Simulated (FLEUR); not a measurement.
# How the functional moves the magnetism of GaFe3, part 3 of 3

Two starts of GaFe3 are run at each set of the functional. What moves?

FLEUR MaX-R8.1; several functionals; all-electron FLAPW, Dirac cores, scalar-relativistic bands.

So far, largest spin moment in the muffin-tin sphere (μB): step 2 (rung 1 (LDA (VWN)), start ferro +++, LDA LAPW, FLEUR) 2.39; step 6 (rung 3 (PBEsol), start ferro +++, PBEsol LAPW, FLEUR) 2.43; step 7 (rung 3 (PBEsol), start ferri ++-, PBEsol LAPW, FLEUR) 2.19; step 8 (rung 4 (revPBE), start ferro +++, revPBE LAPW, FLEUR) 2.45; step 9 (rung 4 (revPBE), start ferri ++-, revPBE LAPW, FLEUR) 2.24.

**10. Set 5 (Wu-Cohen GGA), start ferro +++**

Level of this step: Wu-Cohen GGA; all-electron FLAPW, Dirac cores, scalar-relativistic bands (FLEUR).

inp.xml reads:

```
<?xml version="1.0" encoding="UTF-8" standalone="no"?>
<fleurInput fleurInputVersion="0.39">
   <comment>
      GaFe3
   </comment>
   <calculationSetup>
      <cutoffs Kmax="3.6" Gmax="14.4" GmaxXC="14.4" numbands="0"/>
      <scfLoop itmax="90" minDistance="0.00002" maxIterBroyd="15" imix="Anderson" alpha="0.05" precondParam="0.0" spinf="2.0" sdNocoIR="T"/>
      <coreElectrons ctail="T" frcor="F" kcrel="0" coretail_lmax="0"/>
      <xcFunctional name="wc" relativisticCorrections="F"/>
      <magnetism jspins="2"/>
      <soc l_soc="F" theta="0.0" phi="0.0" spav="F"/>
      <expertModes spex="0" secvar="F"/>
      <geometryOptimization l_f="F" forcealpha="1.0" forcemix="BFGS" epsdisp="0.00001" epsforce="0.00001"/>
      <ldaU l_linMix="F" mixParam="0.05" spinf="1.0"/>
   </calculationSetup>
   <cell>
      <bzIntegration valenceElectrons="61.0" mode="hist" fermiSmearingEnergy="0.00183747">
         <kPointListSelection listName="default-1"/>
         <xi:include xmlns:xi="http://www.w3.org/2001/XInclude" href="kpts.xml"> </xi:include>
      </bzIntegration>
      <xi:include xmlns:xi="http://www.w3.org/2001/XInclude" href="sym.xml"> </xi:include>
      <bulkLattice scale="1.0">
         <bravaisMatrix>
            <row-1>    6.9938763871446001     0.0000000000000000     0.0000000000000000</row-1>
            <row-2>    0.0000000000000000     6.9938763871446001     0.0000000000000000</row-2>
            <row-3>    0.0000000000000000     0.0000000000000000     6.9938763871446001</row-3>
         </bravaisMatrix>
      </bulkLattice>
   </cell>
   <atomSpecies>
      <species name="Gallium (Ga)" element="Ga" atomicNumber="31">
         <mtSphere radius="2.41" gridPoints="1033" logIncrement="0.0123"/>
         <atomicCutoffs lmax="10" lnonsphr="8"/>
         <electronConfig flipSpins="F">
            <coreConfig>(1s1/2) (2s1/2) (2p1/2) (2p3/2) (3s1/2) (3p1/2) (3p3/2)</coreConfig>
            <valenceConfig>(4s1/2) (3d3/2) (3d5/2) (4p1/2) (4p3/2)</valenceConfig>
            <stateOccupation state="(4p1/2)" spinUp="0.166667" spinDown="0.166667"/>
            <stateOccupation state="(4p3/2)" spinUp="0.333333" spinDown="0.333333"/>
         </electronConfig>
         <energyParameters s="4" p="4" d="3" f="4"/>
      </species>
      <species name="Iron (Fe) 2.800" element="Fe" atomicNumber="26">
         <mtSphere radius="2.41" gridPoints="1033" logIncrement="0.0115"/>
         <atomicCutoffs lmax="10" lnonsphr="8"/>
         <electronConfig flipSpins="F">
            <coreConfig>(1s1/2) (2s1/2) (2p1/2) (2p3/2)</coreConfig>
            <valenceConfig>(3s1/2) (3p1/2) (3p3/2) (4s1/2) (3d3/2) (3d5/2)</valenceConfig>
            <stateOccupation state="(3d3/2)" spinUp="1.4" spinDown="1.0"/>
            <stateOccupation state="(3d5/2)" spinUp="3.0" spinDown="0.6"/>
         </electronConfig>
         <energyParameters s="4" p="4" d="3" f="4"/>
         <lo type="SCLO" l="0" n="3" eDeriv="0"/>
         <lo type="SCLO" l="1" n="3" eDeriv="0"/>
      </species>
   </atomSpecies>
   <atomGroups>
      <atomGroup species="Gallium (Ga)">
         <relPos label="                   1">.0000000000 .0000000000 .0000000000</relPos>
         <force calculate="T" relaxXYZ="TTT"/>
      </atomGroup>
      <atomGroup species="Iron (Fe) 2.800">
         <relPos label="                   2">.0000000000 1.000/2.000 1.000/2.000</relPos>
         <relPos label="                   3">1.000/2.000 .0000000000 1.000/2.000</relPos>
         <relPos label="                   4">1.000/2.000 1.000/2.000 .0000000000</relPos>
         <force calculate="T" relaxXYZ="TTT"/>
      </atomGroup>
   </atomGroups>
   <output dos="F" band="F" slice="F">
      <bandDOS minEnergy="-.5*Htr" maxEnergy="0.5*Htr" sigma="0.015" storeEVData="T"/>
      <plotting iplot="0" polar="F">
         <plot TwoD="T" vec1="  1.0  0.0  0.0" vec2="  0.0  1.0  0.0" vec3="  0.0  0.0  1.0" zero="  0.0  0.0  0.0" file="plot"/>
      </plotting>
      <moessbauerParams electricFieldGradient="F" isomerShift="F" coreHyperfine="F" valenceHyperfine="F"/>
   </output>
</fleurInput>
```

crystal.txt reads:

```
GaFe3
&input film=F cartesian=F /
3.70100000000  0.00000000000  0.00000000000
0.00000000000  3.70100000000  0.00000000000
0.00000000000  0.00000000000  3.70100000000
1.8897261246
1.0 1.0 1.0

4
31 0.00000000000  0.00000000000  0.00000000000
26 0.00000000000  0.50000000000  0.50000000000 : 2.800
26 0.50000000000  0.00000000000  0.50000000000 : 2.800
26 0.50000000000  0.50000000000  0.00000000000 : 2.800

&kpt div1=8 div2=8 div3=8 gamma=T /
```

Command:

```console
$ OMP_NUM_THREADS=1 inpgen -f crystal.txt > inpgen.log  # inp.xml is then edited as shown
$ OMP_NUM_THREADS=1 mpirun -n 4 fleur_MPI > fleur.log
```

Log:

```text
[banner, memory and clock lines left out]
Welcome to FLEUR        (www.flapw.de)
      MaX-Release 8.1          (www.max-centre.eu)

 ========== k-point set info ==========
 Selected k-point list: default-1
 k-point list type: mesh
 0 x 0 x 0
 Number of k points: 36

 [... set-up left out ...]
 Iteration:     1   Distance:      11.56994712 me/bohr^3
 Iteration:     2   Distance:      11.05895367 me/bohr^3
 Iteration:     3   Distance:       7.81785233 me/bohr^3
 Iteration:     4   Distance:       4.45594204 me/bohr^3
 Iteration:     5   Distance:       3.94787566 me/bohr^3
[...]
<sumOfEigenvalues value="    -3318.5912274168">
               <coreElectrons value="-3277.0777754702"/>
               <valenceElectrons value="-41.5134519465"/>
            </sumOfEigenvalues>
         [... left out ...]
            <freeEnergy value="-5760.9220364580"/>
            <extrapolationTo0K value="-5760.9217775540"/>
         </totalEnergy>
         <densityConvergence units="me/bohr^3">
            <chargeDensity spin="1" distance="0.0000053584"/>
            <chargeDensity spin="2" distance="0.0000093979"/>
            <overallChargeDensity distance="0.0000102937"/>
            <spinDensity distance="0.0000113184"/>
         </densityConvergence>
      </iteration>
```

The job ended after 28 s (4 MPI ranks of AMD EPYC 9R14 (Zen 4), shared host; peak memory 0.31 GiB).

Read from the output:

```
free energy                                                       : -156762.6747 eV
program's band gap on this mesh (in a metal only a level spacing) : 0.003664 eV
magnetization                                                     : 7.012 μB
final state                                                       : ferromagnetic, with opposed induced moments
largest moment                                                    : 2.420 μB
```

The largest moment moves by -0.03 μB from set 4, at 0.94 times its CPU time.

**11. Set 5 (Wu-Cohen GGA), start ferri ++-**

Changes to inp.xml since step 10:

```diff
@@ -55,2 +55,15 @@
       </species>
+      <species name="Iron (Fe) -2.800" element="Fe" atomicNumber="26">
+         <mtSphere radius="2.41" gridPoints="1033" logIncrement="0.0115"/>
+         <atomicCutoffs lmax="10" lnonsphr="8"/>
+         <electronConfig flipSpins="F">
+            <coreConfig>(1s1/2) (2s1/2) (2p1/2) (2p3/2)</coreConfig>
+            <valenceConfig>(3s1/2) (3p1/2) (3p3/2) (4s1/2) (3d3/2) (3d5/2)</valenceConfig>
+            <stateOccupation state="(3d3/2)" spinUp="1.0" spinDown="1.4"/>
+            <stateOccupation state="(3d5/2)" spinUp="0.6" spinDown="3.0"/>
+         </electronConfig>
+         <energyParameters s="4" p="4" d="3" f="4"/>
+         <lo type="SCLO" l="0" n="3" eDeriv="0"/>
+         <lo type="SCLO" l="1" n="3" eDeriv="0"/>
+      </species>
    </atomSpecies>
@@ -64,2 +77,5 @@
          <relPos label="                   3">1.000/2.000 .0000000000 1.000/2.000</relPos>
+         <force calculate="T" relaxXYZ="TTT"/>
+      </atomGroup>
+      <atomGroup species="Iron (Fe) -2.800">
          <relPos label="                   4">1.000/2.000 1.000/2.000 .0000000000</relPos>
```

Changes to crystal.txt since step 10:

```diff
@@ -12,3 +12,3 @@
 26 0.50000000000  0.00000000000  0.50000000000 : 2.800
-26 0.50000000000  0.50000000000  0.00000000000 : 2.800
+26 0.50000000000  0.50000000000  0.00000000000 : -2.800
```

Log:

```text
[banner, memory and clock lines left out]
Welcome to FLEUR        (www.flapw.de)
      MaX-Release 8.1          (www.max-centre.eu)

 ========== k-point set info ==========
 Selected k-point list: default-1
 k-point list type: mesh
 0 x 0 x 0
 Number of k points: 76

 [... set-up left out ...]
 Iteration:     1   Distance:      13.27958932 me/bohr^3
 Iteration:     2   Distance:      12.74523735 me/bohr^3
 Iteration:     3   Distance:       9.35883748 me/bohr^3
 Iteration:     4   Distance:       7.83034460 me/bohr^3
 Iteration:     5   Distance:       3.85753418 me/bohr^3
[...]
<sumOfEigenvalues value="    -3318.8019104322">
               <coreElectrons value="-3277.1999036318"/>
               <valenceElectrons value="-41.6020068003"/>
            </sumOfEigenvalues>
         [... left out ...]
            <freeEnergy value="-5760.8948040209"/>
            <extrapolationTo0K value="-5760.8940801928"/>
         </totalEnergy>
         <densityConvergence units="me/bohr^3">
            <chargeDensity spin="1" distance="0.0000095298"/>
            <chargeDensity spin="2" distance="0.0000111732"/>
            <overallChargeDensity distance="0.0000084367"/>
            <spinDensity distance="0.0000189773"/>
         </densityConvergence>
      </iteration>
```

The job ended after 73 s (4 MPI ranks; peak memory 0.35 GiB; 4.9 min of CPU time).

Read from the output:

* free energy: -156761.9336 eV
* program's band gap on this mesh (in a metal only a level spacing): 2.86e-4 eV
* magnetization: 2.121 μB
* final state: ferrimagnetic
* largest moment: 2.157 μB

This start lies +247.0 meV a seeded atom from the first, a change of -16.0 meV since set 4; its largest moment is 2.16 μB.

**12. Set 6 (PW91), start ferro +++**

Changes to inp.xml since step 11:

```diff
@@ -9,3 +9,3 @@
       <coreElectrons ctail="T" frcor="F" kcrel="0" coretail_lmax="0"/>
-      <xcFunctional name="wc" relativisticCorrections="F"/>
+      <xcFunctional name="pw91" relativisticCorrections="F"/>
       <magnetism jspins="2"/>
@@ -55,15 +55,2 @@
       </species>
-      <species name="Iron (Fe) -2.800" element="Fe" atomicNumber="26">
-         <mtSphere radius="2.41" gridPoints="1033" logIncrement="0.0115"/>
-         <atomicCutoffs lmax="10" lnonsphr="8"/>
-         <electronConfig flipSpins="F">
-            <coreConfig>(1s1/2) (2s1/2) (2p1/2) (2p3/2)</coreConfig>
-            <valenceConfig>(3s1/2) (3p1/2) (3p3/2) (4s1/2) (3d3/2) (3d5/2)</valenceConfig>
-            <stateOccupation state="(3d3/2)" spinUp="1.0" spinDown="1.4"/>
-            <stateOccupation state="(3d5/2)" spinUp="0.6" spinDown="3.0"/>
-         </electronConfig>
-         <energyParameters s="4" p="4" d="3" f="4"/>
-         <lo type="SCLO" l="0" n="3" eDeriv="0"/>
-         <lo type="SCLO" l="1" n="3" eDeriv="0"/>
-      </species>
    </atomSpecies>
@@ -77,5 +64,2 @@
          <relPos label="                   3">1.000/2.000 .0000000000 1.000/2.000</relPos>
-         <force calculate="T" relaxXYZ="TTT"/>
-      </atomGroup>
-      <atomGroup species="Iron (Fe) -2.800">
          <relPos label="                   4">1.000/2.000 1.000/2.000 .0000000000</relPos>
```

Changes to crystal.txt since step 11:

```diff
@@ -12,3 +12,3 @@
 26 0.50000000000  0.00000000000  0.50000000000 : 2.800
-26 0.50000000000  0.50000000000  0.00000000000 : -2.800
+26 0.50000000000  0.50000000000  0.00000000000 : 2.800
```

Log:

```text
[banner, memory and clock lines left out]
Welcome to FLEUR        (www.flapw.de)
      MaX-Release 8.1          (www.max-centre.eu)

 ========== k-point set info ==========
 Selected k-point list: default-1
 k-point list type: mesh
 0 x 0 x 0
 Number of k points: 36

 [... set-up left out ...]
 Iteration:     1   Distance:      11.20206769 me/bohr^3
 Iteration:     2   Distance:      10.70953701 me/bohr^3
 Iteration:     3   Distance:       7.69028272 me/bohr^3
 Iteration:     4   Distance:       4.42651119 me/bohr^3
 Iteration:     5   Distance:       3.98423700 me/bohr^3
[...]
<sumOfEigenvalues value="    -3319.8967399373">
               <coreElectrons value="-3278.5197162558"/>
               <valenceElectrons value="-41.3770236815"/>
            </sumOfEigenvalues>
         [... left out ...]
            <freeEnergy value="-5764.0231376783"/>
            <extrapolationTo0K value="-5764.0228797449"/>
         </totalEnergy>
         <densityConvergence units="me/bohr^3">
            <chargeDensity spin="1" distance="0.0000024242"/>
            <chargeDensity spin="2" distance="0.0000041450"/>
            <overallChargeDensity distance="0.0000040353"/>
            <spinDensity distance="0.0000054618"/>
         </densityConvergence>
      </iteration>
```

The job ended after 31 s (4 MPI ranks; peak memory 0.3 GiB; 2 min of CPU time).

Read from the output:

* free energy: -156847.0599 eV
* program's band gap on this mesh (in a metal only a level spacing): 0.002762 eV
* magnetization: 7.012 μB
* final state: ferromagnetic, with opposed induced moments
* largest moment: 2.428 μB

The largest moment moves by +0.01 μB from set 5, at 1.1 times its CPU time.

**13. Set 6 (PW91), start ferri ++-**

Changes to inp.xml since step 12:

```diff
@@ -55,2 +55,15 @@
       </species>
+      <species name="Iron (Fe) -2.800" element="Fe" atomicNumber="26">
+         <mtSphere radius="2.41" gridPoints="1033" logIncrement="0.0115"/>
+         <atomicCutoffs lmax="10" lnonsphr="8"/>
+         <electronConfig flipSpins="F">
+            <coreConfig>(1s1/2) (2s1/2) (2p1/2) (2p3/2)</coreConfig>
+            <valenceConfig>(3s1/2) (3p1/2) (3p3/2) (4s1/2) (3d3/2) (3d5/2)</valenceConfig>
+            <stateOccupation state="(3d3/2)" spinUp="1.0" spinDown="1.4"/>
+            <stateOccupation state="(3d5/2)" spinUp="0.6" spinDown="3.0"/>
+         </electronConfig>
+         <energyParameters s="4" p="4" d="3" f="4"/>
+         <lo type="SCLO" l="0" n="3" eDeriv="0"/>
+         <lo type="SCLO" l="1" n="3" eDeriv="0"/>
+      </species>
    </atomSpecies>
@@ -64,2 +77,5 @@
          <relPos label="                   3">1.000/2.000 .0000000000 1.000/2.000</relPos>
+         <force calculate="T" relaxXYZ="TTT"/>
+      </atomGroup>
+      <atomGroup species="Iron (Fe) -2.800">
          <relPos label="                   4">1.000/2.000 1.000/2.000 .0000000000</relPos>
```

Changes to crystal.txt since step 12:

```diff
@@ -12,3 +12,3 @@
 26 0.50000000000  0.00000000000  0.50000000000 : 2.800
-26 0.50000000000  0.50000000000  0.00000000000 : 2.800
+26 0.50000000000  0.50000000000  0.00000000000 : -2.800
```

Log:

```text
[banner, memory and clock lines left out]
Welcome to FLEUR        (www.flapw.de)
      MaX-Release 8.1          (www.max-centre.eu)

 ========== k-point set info ==========
 Selected k-point list: default-1
 k-point list type: mesh
 0 x 0 x 0
 Number of k points: 76

 [... set-up left out ...]
 Iteration:     1   Distance:      12.66836771 me/bohr^3
 Iteration:     2   Distance:      12.16407624 me/bohr^3
 Iteration:     3   Distance:       9.13835259 me/bohr^3
 Iteration:     4   Distance:       7.72809756 me/bohr^3
 Iteration:     5   Distance:       4.04970086 me/bohr^3
[...]
<sumOfEigenvalues value="    -3320.1041650068">
               <coreElectrons value="-3278.6394272186"/>
               <valenceElectrons value="-41.4647377882"/>
            </sumOfEigenvalues>
         [... left out ...]
            <freeEnergy value="-5763.9954040291"/>
            <extrapolationTo0K value="-5763.9946984670"/>
         </totalEnergy>
         <densityConvergence units="me/bohr^3">
            <chargeDensity spin="1" distance="0.0000125180"/>
            <chargeDensity spin="2" distance="0.0000100600"/>
            <overallChargeDensity distance="0.0000117637"/>
            <spinDensity distance="0.0000194274"/>
         </densityConvergence>
      </iteration>
```

Elapsed: 70 s, on 4 MPI ranks; peak memory 0.35 GiB; 4.6 min of CPU time.

Read from the output:

- free energy: -156846.3053 eV
- program's band gap on this mesh (in a metal only a level spacing): 5.65e-4 eV
- magnetization: 2.148 μB
- final state: ferrimagnetic
- largest moment: 2.179 μB

This start lies +251.6 meV a seeded atom from the first, a change of +4.5 meV since set 5; its largest moment is 2.18 μB.

**14. The sets together**

List, by row:

```csv
set,functional,state from the first start,state from the second start,second less first (meV a seeded atom),"moment, first (μB)","moment, second (μB)","CPU time (s), all starts"
1,LDA (VWN),ferromagnetic,ferrimagnetic,238.1,2.386,2.069,339.4
2,PBE,ferromagnetic,ferrimagnetic,257,2.438,2.203,375.2
3,PBEsol,ferromagnetic,ferrimagnetic,254.7,2.428,2.189,361.3
4,revPBE,ferromagnetic,ferrimagnetic,263,2.452,2.243,397.6
5,Wu-Cohen GGA,ferromagnetic,ferrimagnetic,247,2.42,2.157,402.9
6,PW91,ferromagnetic,ferrimagnetic,251.6,2.428,2.179,398.9
```

**15. Results**

| Item | Value |
| --- | --- |
| range of the moment in the table, first start | 2.39 to 2.45 μB |
| range of CPU time | 5.7 min to 6.7 min |
| range of the energy difference | 238 to 263 meV a seeded atom |

For the first start the functionals give moments from 2.39 to 2.45 μB and energy differences from 238 to 263 meV a seeded atom, so the choice is one of physics, not of convergence; all use the same cell, so differences in their own lattice constants don't enter. The first start ends lower on every set. Differences are of free energies, so a wide smearing enters them.

[Logs and program files are shortened in this print: banners, set-up blocks, solver, clock and traceback lines can be left out without a mark of their own.]

[Logs are printed without paths, hosts, clocks, repeated set-up lines and the standing remarks that a program may print on its own settings, such as how far it seeks lower states.]

[Hosts, paths, dates, database ids (printed as entryN), source tags and the programs' standing remarks are cut or masked in the printed files.]

[Where a cell is said to come from a database of computed structures, the database is the Materials Project.]
